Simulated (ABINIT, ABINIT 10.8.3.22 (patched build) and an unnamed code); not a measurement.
## Excitons of LiBr (Fm-3m): kernels and approximations

Aim: the absorption spectrum of LiBr (Fm-3m) with electron-hole interaction, and what each part of the kernel does.

Main program and level: ABINIT 10.8.3.22 (patched build) and the unnamed code; PBE and many-body steps on it, plane waves.

## Step 1: The structure

It takes space group Fm-3m (No. 225, cubic). Conventional cell: a = 5.501 Å, b = 5.501 Å, c = 5.501 Å, α = 90.00°, β = 90.00°, γ = 90.00°. Li has 6 Br at 2.75 Å nearest. Nearest to Br lie 6 Li at 2.75 Å. Farther neighbours and most contacts between anions are not listed.

The cell and positions come from the Crystallography Open Database and are kept as given unless a step says otherwise.

## Step 2: Empty states on the mesh, 4×4×4 mesh, 46 bands

This step: ABINIT 10.8.3.22 (patched build); DFT, PBE, plane waves, norm-conserving pseudopotentials.

The sums over transitions need many empty states on a uniform mesh; this step solves for them.

Contents of run.abi:

```
acell 3*1.0 Angstrom
rprim 
  0.000000000000 2.750650000000 2.750650000000
  2.750650000000 0.000000000000 2.750650000000
  2.750650000000 2.750650000000 0.000000000000
ntypat 2
znucl 3 35
natom 2
typat 1 2
xred 
  0.000000000000 0.000000000000 0.000000000000
  0.500000000000 0.500000000000 0.500000000000
pp_dirpath "pseudos"
pseudos "Li.upf, Br.upf"
ecut 33
ngkpt 4 4 4
nshiftk 1
shiftk 0 0 0
kptopt 1
chksymbreak 0
iscf -2
irdden 1
istwfk *1
nband 46
nbdbuf 4
tolwfr 1e-09
nstep 60
prtvol 0
indata_prefix "in"
outdata_prefix "out"
tmpdata_prefix "tmp"
```

On the command line:

```console
$ abinit run.abi > log
```

Numbers of over 12 decimals in the logs are rounded to 6 here.

What it wrote:

```text
.Version 10.8.3.22 of ABINIT. v10.8.2 released Aug 2026.

 Symmetries : space group Fm -3 m (#225); Bravais cF (face-center cubic)
[... echo of the input left out ...]
== DATASET  1 ==================================================================
-   mpi_nproc: 1, omp_nthreads: -1 (-1 if OMP is not activated)

--- !DatasetInfo
iteration_state: {dtset: 1, }
dimensions: {natom: 2, nkpt: 8, mband: 46, nsppol: 1, nspinor: 1, nspden: 1, mpw: 2637, }
cutoff_energies: {ecut:  33.0, pawecutdg:  -1.0, }
[...]
1.25034    1.25034    1.25034    1.43374    1.43374    1.43374    1.48205    1.53480
   1.53480    1.70130    1.70130    1.70130    1.73116    1.73116    1.73116    1.73981
   1.81228    1.81228    1.81228    1.84422    1.84422    1.84422
 prteigrs : prtvol=0 or 1, do not print more k-points.

== END DATASET(S) ==============================================================
================================================================================

 -outvars: echo values of variables after computation  --------
            nband          46
             nkpt           8
          spgroup         225
 [... the other variables as echoed above ...]

 Calculation completed.
```

It took 13 s on 1 MPI rank of Arm Neoverse V2, shared host; peak memory 0.07 GiB.

This step gave:

| Property | Result |
| --- | --- |
| gap | 4.938 eV |
| k of the valence top | 0, 0, 0 |
| k of the conduction bottom | 0, 0, 0 |
| least direct gap | 4.938 eV |
| k points computed | 8 |
| lowest point of the top converged band, above the valence top | 46.79 eV |

On this mesh the gap is 4.938 eV.

The density comes from a self-consistent run that is not shown.

## Step 3: Screening, 4×4×4 mesh, 42 bands, screening to 119.7 eV

The RPA dielectric matrix is built and inverted for each q.

This step: RPA screening on PBE, plane waves, norm-conserving pseudopotentials.

run.abi: that of step 2 with these lines changed.

```diff
@@ -20,10 +20,11 @@
 chksymbreak 0
-iscf -2
-irdden 1
 istwfk *1
-nband 46
-nbdbuf 4
-tolwfr 1e-09
-nstep 60
-prtvol 0
+occopt 1
+irdwfk 1
+optdriver 3
+nband 42
+ecuteps 4.4
+inclvkb 2
+awtr 1
+symchi 1
 indata_prefix "in"
```

On the command line:

```console
$ abinit run.abi > log
```

What it wrote:

```text
.Version 10.8.3.22 of ABINIT. v10.8.2 released Aug 2026.

 Symmetries : space group Fm -3 m (#225); Bravais cF (face-center cubic)
[... echo of the input left out ...]
== DATASET  1 ==================================================================
-   mpi_nproc: 1, omp_nthreads: -1 (-1 if OMP is not activated)

--- !DatasetInfo
iteration_state: {dtset: 1, }
dimensions: {natom: 2, nkpt: 8, mband: 42, nsppol: 1, nspinor: 1, nspden: 1, mpw: 2637, }
cutoff_energies: {ecut:  33.0, pawecutdg:  -1.0, }
[...]
--------------------------------------------------------------------------------
[... chi0 elements left out ...]
 For q-point:  0.000010 0.000020 0.000030
  dielectric constant =   3.3198
  dielectric constant without local fields =   3.9304

  Average fulfillment of the sum rule on Im[epsilon] for q-point    1 :     67.90  [%]
[... wings left out ...]
  q-point number  2        q = ( 0.250000, 0.000000, 0.000000) [r.l.u.]
--------------------------------------------------------------------------------
[... chi0 elements left out ...]
  Average fulfillment of the sum rule on Im[epsilon] for q-point    2 :     84.05  [%]

 [... 6 further q-points ...]
```

Run time: 8 s. Hardware: 1 MPI rank; peak memory 0.16 GiB.

Numbers from this step:

- ε∞ with local fields, on this mesh, along the program's q direction: 3.320
- the same without local fields: 3.930
- plasma frequency: 18.20 eV
- plane waves in the screening matrix: 137

Local fields lower ε∞ by 16 %. On a Γ-centred mesh this coarse the value itself is usually too large, while a short band sum pulls it down.

## Step 4: Self-energy, 4×4×4 mesh, 42 bands, screening to 119.7 eV

The self-energy is evaluated for the states that the input lists, and the levels follow from it, in one-shot runs by the linearised quasiparticle equation.

This step: G0W0 on PBE, plane waves, norm-conserving pseudopotentials.

run.abi: that of step 3 with these lines changed.

```diff
@@ -23,8 +23,15 @@
 irdwfk 1
-optdriver 3
+optdriver 4
 nband 42
+gwcalctyp 0
+ecutsigx 33
+symsigma 1
+nkptgw 1
+kptgw 
+  0.0000000000 0.0000000000 0.0000000000
+bdgw 
+  3 9
 ecuteps 4.4
-inclvkb 2
-awtr 1
-symchi 1
+irdscr 1
+ppmodel 1
 indata_prefix "in"
```

On the command line:

```console
$ abinit run.abi > log
```

What it wrote:

```text
.Version 10.8.3.22 of ABINIT. v10.8.2 released Aug 2026.

 Symmetries : space group Fm -3 m (#225); Bravais cF (face-center cubic)
[... echo of the input left out ...]
== DATASET  1 ==================================================================
-   mpi_nproc: 1, omp_nthreads: -1 (-1 if OMP is not activated)

--- !DatasetInfo
iteration_state: {dtset: 1, }
dimensions: {natom: 2, nkpt: 8, mband: 42, nsppol: 1, nspinor: 1, nspden: 1, mpw: 2637, }
cutoff_energies: {ecut:  33.0, pawecutdg:  -1.0, }
[...]
7  11.140  -8.410  -3.721  -3.418   0.836  -0.196  -7.348   1.062  12.202
        8  11.140  -8.410  -3.721  -3.418   0.836  -0.196  -7.348   1.062  12.202
        9  11.140  -8.410  -3.721  -3.418   0.836  -0.196  -7.348   1.062  12.202

== END DATASET(S) ==============================================================
================================================================================

 -outvars: echo values of variables after computation  --------
           etotal      0.0000000000E+00
            nband          42
             nkpt           8
          spgroup         225
 [... the other variables as echoed above ...]

 Calculation completed.
```

Elapsed: 3.4 s, on 1 MPI rank; peak memory 0.17 GiB.

Numbers from this step:

```
G0W0 gap on the points computed              : 6.896 eV
starting gap on the mesh                     : 4.938 eV
k of the valence top                         : 0, 0, 0
k of the conduction bottom                   : 0, 0, 0
least direct G0W0 gap on the computed points : 6.896 eV
```

The gap on the mesh goes from 4.94 eV to 6.90 eV, a correction of +1.96 eV.

The gap opens by 1.958 eV; the next steps shift the empty bands rigidly by 1.958 eV.

## Step 5: Excitons

Light makes an electron and a hole together. The Bethe-Salpeter equation adds their screened attraction and their exchange, in a window of bands around the gap.

This step: Bethe-Salpeter equation on PBE with a scissors shift, plane waves, norm-conserving pseudopotentials.

run.abi: that of step 4 with these lines changed.

```diff
@@ -23,15 +23,17 @@
 irdwfk 1
-optdriver 4
-nband 42
-gwcalctyp 0
-ecutsigx 33
-symsigma 1
-nkptgw 1
-kptgw 
-  0.0000000000 0.0000000000 0.0000000000
-bdgw 
-  3 9
-ecuteps 4.4
+optdriver 99
+bs_calctype 1
+mbpt_sciss 1.958 eV
+bs_loband 3
+nband 9
+bs_exchange_term 1
+bs_coulomb_term 11
+bs_coupling 0
+bs_algorithm 1
+bs_freq_mesh 0 13 0.1 eV
+zcut 0.15 eV
+ecuteps 4
+ecutwfn 16.5
+inclvkb 2
 irdscr 1
-ppmodel 1
 indata_prefix "in"
```

On the command line:

```console
$ abinit run.abi > log
```

What it wrote:

```text
.Version 10.8.3.22 of ABINIT. v10.8.2 released Aug 2026.

 Symmetries : space group Fm -3 m (#225); Bravais cF (face-center cubic)
[... echo of the input left out ...]
== DATASET  1 ==================================================================
-   mpi_nproc: 1, omp_nthreads: -1 (-1 if OMP is not activated)

--- !DatasetInfo
iteration_state: {dtset: 1, }
dimensions: {natom: 2, nkpt: 8, mband: 9, nsppol: 1, nspinor: 1, nspden: 1, mpw: 934, }
cutoff_energies: {ecut:  16.5, pawecutdg:  -1.0, }
electrons: {nelect:   1.00000000E+01, charge:   0.00000000E+00, occopt:   1.00000000E+00, tsmear:   1.00000000E-02, }

 Exciton: Calculation of dielectric properties by solving the Bethe-Salpeter equation
 in frequency domain and reciprocal space on a transitions basis set.
 Based on a program developed by L. Reining, V. Olevano, F. Sottile,
 S. Albrecht, and G. Onida. Incorporated in ABINIT by M. Giantomassi.

.Using double precision arithmetic ; gwpc =  8

[... cell and pseudopotentials left out ...]
--------------------------------------------------------------------------------

 ==== K-mesh for the wavefunctions ====
 Number of points in the irreducible wedge :     8
[... list of points left out ...]
 Together with 48 symmetry operations and time-reversal symmetry
 yields    64 points in the full Brillouin Zone.

 ==== Q-mesh for the screening function ====
 Number of points in the irreducible wedge :     8
[... list of points left out ...]
 Together with 48 symmetry operations and time-reversal symmetry
 yields    64 points in the full Brillouin Zone.

 vcoul_init : cutoff-mode = AUXILIARY_FUNCTION
 q-points for optical limit:   1
     1)      0.000010    0.000020    0.000030
 setmesh: FFT mesh size selected  =    20x   20x   20
          total number of points  =         8000

 ==== Fundamental parameters for the solution of the Bethe-Salpeter equation: ====
 Algorithm: Direct diagonalization.
 Dimension of the v, W matrices,  npweps  = 113
 Cutoff for the wavefunctions,    npwwfn  = 893
 Number of k-points in the IBZ,   nkibz   = 8
 Highest empty band included,     nband   = 9
 === Spin UP ===
 Number of resonant transitions          768
 Lowest occupied state                   3
 Highest occupied state                  5
 Lowest unoccupied state                 6
 Highest unoccupied state                9
 Minimum frequency [eV]           Emin    =   0.00
 Maximum frequency [eV]           Emax    =  13.00
 Frequency step [eV]              dE      =   0.10
 Lorentzian broadening [eV]       eta     =   0.15
 RPA L0 with KS energies and KS wavefunctions
 Scissors operator energy [eV] =          1.96
 Local fields effects (v term) included
 Excitonic effects (W term) included
 Full W_GG' included
 W is read from an external SCR file
 Resonant-only calculation (Hermitian case)

 Calculating epsilon_Macro(q-->0,w), along the following directions:
 q = (  0.955265  0.000000  0.000000) [r.l.u.]
 q = (  0.000000  0.955265  0.000000) [r.l.u.]
 q = (  0.000000  0.000000  0.955265) [r.l.u.]
 q = (  0.000000  0.827283  0.827283) [r.l.u.]
 q = (  0.827283  0.000000  0.827283) [r.l.u.]
 q = (  0.827283  0.827283  0.000000) [r.l.u.]
 Number of electrons calculated from density =    9.9947; Expected =   10.0000
 average of density, n =  0.035582
 r_s =    1.8861
 omega_plasma =   18.1959 [eV]

. Writing resonant excitonic Hamiltonian on file out_BSR; file size=   0.00 [Gb].
 Direct diagonalization of the resonant excitonic Hamiltonian, Matrix size= 768
. Using LAPACK sequential version.
 Excitonic eigenvalues in eV up to n=   32
   5.95148   5.95648   5.95778   6.74947   6.78310   6.78903   6.91075   6.92211
   6.92272   6.98022   6.98044   7.12562   7.12741   7.18374   7.21197   7.21243
   7.21292   7.21418   7.21651   7.25245   7.25284   7.26517   7.26539   7.26570
   7.27298   7.27707   7.27718   8.11708   8.15119   8.16731   8.21128   8.22398

 First excitonic eigenvalue=    5.95 [eV]
 Last  excitonic eigenvalue=   16.42 [eV]

 GW  direct gap       6.90  0.00 [eV]
 EXC direct gap       5.95  0.00 [eV]
 EXC binding energy   0.94  0.00 [eV]

 Excitonic eigenvalues up to the GW energy gap [eV]
  1 (  5.95  0.00)
  2 (  5.96  0.00)
  3 (  5.96  0.00)
  4 (  6.75  0.00)
  5 (  6.78  0.00)
  6 (  6.79  0.00)

 Macroscopic dielectric function:
 omega [eV] <KS_RPA_nlf>  <GW_RPA_nlf>  <BSE>
   0.0000   3.6408   0.0000   3.1087   0.0000   3.4561   0.0000
   0.1000   3.6413   0.0014   3.1090   0.0007   3.4565   0.0012
   0.2000   3.6427   0.0028   3.1096   0.0014   3.4577   0.0024
   0.3000   3.6451   0.0042   3.1108   0.0020   3.4596   0.0035
   0.4000   3.6484   0.0057   3.1124   0.0027   3.4624   0.0047
   0.5000   3.6526   0.0071   3.1144   0.0034   3.4659   0.0059
   0.6000   3.6578   0.0086   3.1169   0.0041   3.4703   0.0071
   0.7000   3.6640   0.0101   3.1199   0.0048   3.4754   0.0084
   0.8000   3.6712   0.0116   3.1234   0.0055   3.4814   0.0096
   0.9000   3.6795   0.0131   3.1273   0.0062   3.4883   0.0109

 Writing KS-RPA macroscopic dielectric function without local fields to file: out_RPA_NLF_MDF
 Writing GW-RPA macroscopic dielectric function without local fields to file: out_GW_NLF_MDF
 Writing EXC Macroscopic dielectric function to file: out_EXC_MDF

== END DATASET(S) ==============================================================
================================================================================

 -outvars: echo values of variables after computation  --------
           etotal      0.0000000000E+00
            nband           9
             nkpt           8
          spgroup         225
 [... the other variables as echoed above ...]

 Calculation completed.
```

The job ended after 22 s (1 MPI rank; peak memory 0.07 GiB).

This step gave:

```yaml
direct_gap_of_the_transition_levels: 6.896 eV
transitions_in_the_window: 768
first_strong_exciton_over_a_fiftieth_of_the_strongest_listed: 5.951 eV
lowest_state: 5.951 eV
binding_of_the_lowest_state_below_the_direct_gap: 0.9445 eV
coulomb_term_of_one_mesh_cell: 0.8886 eV
```

The binding is 1.1 times the screened Coulomb term of one mesh cell (0.89 eV), so it is not shown settled.

The lowest state lies at 5.951 eV, 0.945 eV under the direct gap.

Lines within 3 meV are set at the lowest of them, and the highest group, which the list may cut short, is left out. Exciton lines, with heights relative to the strongest:

```csv
position (eV),lines merged,"oscillator strength, relative"
5.952,1,49
5.957,2,90
6.750,1,100
6.783,1,91
6.789,1,88
6.911,1,0.0
6.922,2,0.3
6.980,2,15
7.126,2,15
7.184,1,4.5
```

The ε₂ has structure finer than the step of the table below, so its rows give means over 0.5 eV, whole bins alone (the curve runs from 0 to 13 eV). Peaks (eV: height): BSE 6.00: 6.80, 6.80: 13.8, 8.20: 10.0, 9.50: 4.34, 12.40: 7.89; no electron-hole interaction 8.00: 8.32, 9.50: 14.2, 10.30: 5.71, 11.30: 6.99, 12.60: 6.25; Kohn-Sham, no shift 6.10: 8.85, 7.50: 13.4, 8.30: 5.58, 9.30: 6.73, 10.60: 6.38.

Mean over the three Cartesian directions of q; broadening 0.15 eV; transition window only. Limits: finite bands, cutoff and mesh; no spin-orbit coupling; coarse k mesh; exciton not shown settled in the k mesh. Table of ε₂ by photon energy; means over each step:

```csv
photon energy (eV),BSE,no electron-hole interaction,"Kohn-Sham, no shift"
0.5,0.00596,0.00341,0.00714
1.0,0.0123,0.00698,0.0147
1.5,0.0194,0.0108,0.0234
2.0,0.0278,0.0151,0.0340
2.5,0.0385,0.0200,0.0477
3.0,0.0529,0.0259,0.0673
3.5,0.0739,0.0332,0.0986
4.0,0.108,0.0428,0.161
4.5,0.171,0.0559,0.423
5.0,0.327,0.0754,1.30
5.5,1.18,0.107,1.58
6.0,4.71,0.175,6.64
6.5,5.57,0.494,2.36
7.0,6.97,1.30,4.56
7.5,1.62,1.86,11.0
8.0,4.85,6.68,4.73
8.5,6.28,2.13,4.22
9.0,3.30,5.22,5.07
9.5,3.57,10.8,5.34
10.0,3.49,4.55,3.43
10.5,3.05,4.13,4.80
11.0,2.84,5.25,5.61
11.5,2.47,5.20,2.65
12.0,5.11,3.29,0.685
12.5,6.15,5.04,0.378
```

## Step 6: Triplet (no exchange term)

run.abi: that of step 5 with these lines changed.

```diff
@@ -27,4 +27,4 @@
 bs_loband 3
-nband 9
-bs_exchange_term 1
+nband 7
+bs_exchange_term 0
 bs_coulomb_term 11
@@ -32,3 +32,3 @@
 bs_algorithm 1
-bs_freq_mesh 0 13 0.1 eV
+bs_freq_mesh 0 11 0.1 eV
 zcut 0.15 eV
```

On the command line:

```console
$ abinit run.abi > log
```

What it wrote:

```text
.Version 10.8.3.22 of ABINIT. v10.8.2 released Aug 2026.

 Symmetries : space group Fm -3 m (#225); Bravais cF (face-center cubic)
[... echo of the input left out ...]
== DATASET  1 ==================================================================
-   mpi_nproc: 1, omp_nthreads: -1 (-1 if OMP is not activated)

--- !DatasetInfo
iteration_state: {dtset: 1, }
dimensions: {natom: 2, nkpt: 8, mband: 7, nsppol: 1, nspinor: 1, nspden: 1, mpw: 934, }
cutoff_energies: {ecut:  16.5, pawecutdg:  -1.0, }
electrons: {nelect:   1.00000000E+01, charge:   0.00000000E+00, occopt:   1.00000000E+00, tsmear:   1.00000000E-02, }

 Exciton: Calculation of dielectric properties by solving the Bethe-Salpeter equation
 in frequency domain and reciprocal space on a transitions basis set.
 Based on a program developed by L. Reining, V. Olevano, F. Sottile,
 S. Albrecht, and G. Onida. Incorporated in ABINIT by M. Giantomassi.

.Using double precision arithmetic ; gwpc =  8

[... cell and pseudopotentials left out ...]
--------------------------------------------------------------------------------

 ==== K-mesh for the wavefunctions ====
 Number of points in the irreducible wedge :     8
[... list of points left out ...]
 Together with 48 symmetry operations and time-reversal symmetry
 yields    64 points in the full Brillouin Zone.

 ==== Q-mesh for the screening function ====
 Number of points in the irreducible wedge :     8
[... list of points left out ...]
 Together with 48 symmetry operations and time-reversal symmetry
 yields    64 points in the full Brillouin Zone.

 vcoul_init : cutoff-mode = AUXILIARY_FUNCTION
 q-points for optical limit:   1
     1)      0.000010    0.000020    0.000030
 setmesh: FFT mesh size selected  =    20x   20x   20
[...]
average of density, n =  0.035582
 r_s =    1.8861
 omega_plasma =   18.1959 [eV]

. Writing resonant excitonic Hamiltonian on file out_BSR; file size=   0.00 [Gb].
 Direct diagonalization of the resonant excitonic Hamiltonian, Matrix size= 384
. Using LAPACK sequential version.
 Excitonic eigenvalues in eV up to n=   32
   5.92034   5.92638   5.92793   6.70656   6.74233   6.74872   6.91024   6.92793
   6.92914   6.97635   6.97664   7.12431   7.12617   7.18128   7.20791   7.20885
   7.21796   7.21885   7.21949   7.25341   7.25406   7.26469   7.26483   7.26515
   7.27318   7.27880   7.27925   8.06930   8.10879   8.11487   8.15649   8.18309

 First excitonic eigenvalue=    5.92 [eV]
 Last  excitonic eigenvalue=   12.18 [eV]

 GW  direct gap       6.90  0.00 [eV]
 EXC direct gap       5.92  0.00 [eV]
 EXC binding energy   0.98  0.00 [eV]

 Excitonic eigenvalues up to the GW energy gap [eV]
  1 (  5.92  0.00)
  2 (  5.93  0.00)
  3 (  5.93  0.00)
  4 (  6.71  0.00)
  5 (  6.74  0.00)
  6 (  6.75  0.00)

 Macroscopic dielectric function:
 omega [eV] <KS_RPA_nlf>  <GW_RPA_nlf>  <BSE>
   0.0000   3.1378   0.0000   2.6860   0.0000   3.0943   0.0000
   0.1000   3.1383   0.0013   2.6862   0.0006   3.0946   0.0012
   0.2000   3.1395   0.0025   2.6868   0.0012   3.0958   0.0023
[...]
0.8000   3.1652   0.0104   2.6988   0.0048   3.1195   0.0096
   0.9000   3.1725   0.0118   2.7022   0.0055   3.1264   0.0109

 Writing KS-RPA macroscopic dielectric function without local fields to file: out_RPA_NLF_MDF
 Writing GW-RPA macroscopic dielectric function without local fields to file: out_GW_NLF_MDF
 Writing EXC Macroscopic dielectric function to file: out_EXC_MDF

== END DATASET(S) ==============================================================
================================================================================

 -outvars: echo values of variables after computation  --------
           etotal      0.0000000000E+00
            nband           7
             nkpt           8
          spgroup         225
 [... the other variables as echoed above ...]

 Calculation completed.
```

It took 6.5 s on 1 MPI rank; peak memory 0.07 GiB.

The lowest triplet lies at 5.920 eV; without spin-orbit coupling triplets are dark, so no spectrum is read.

(Continued in part 2 of 3.)

[Paths, hosts, dates, memory and timing lines, banners, echoed tables and standing remarks are left out of the program output.]

[Logs are printed without paths, hosts, clocks, repeated set-up lines and the standing remarks that a program may print on its own settings, such as how far it seeks lower states.]

[Runs of the session that timed out or met a known fault of the program may be left out.]

[Hosts, paths, dates, database ids (printed as entryN), source tags and the programs' standing remarks are cut or masked in the printed files.]

[G0W0 gaps are taken among the corrected bands and points alone; a level outside them can change the order at an edge.]

[Where the unnamed code stands beside ABINIT at settings called matched, ABINIT's density can come from a denser mesh and the files from another edition; pairs whose starting gaps differed by over 0.03 eV were left out, so agreement reads better than it is.]
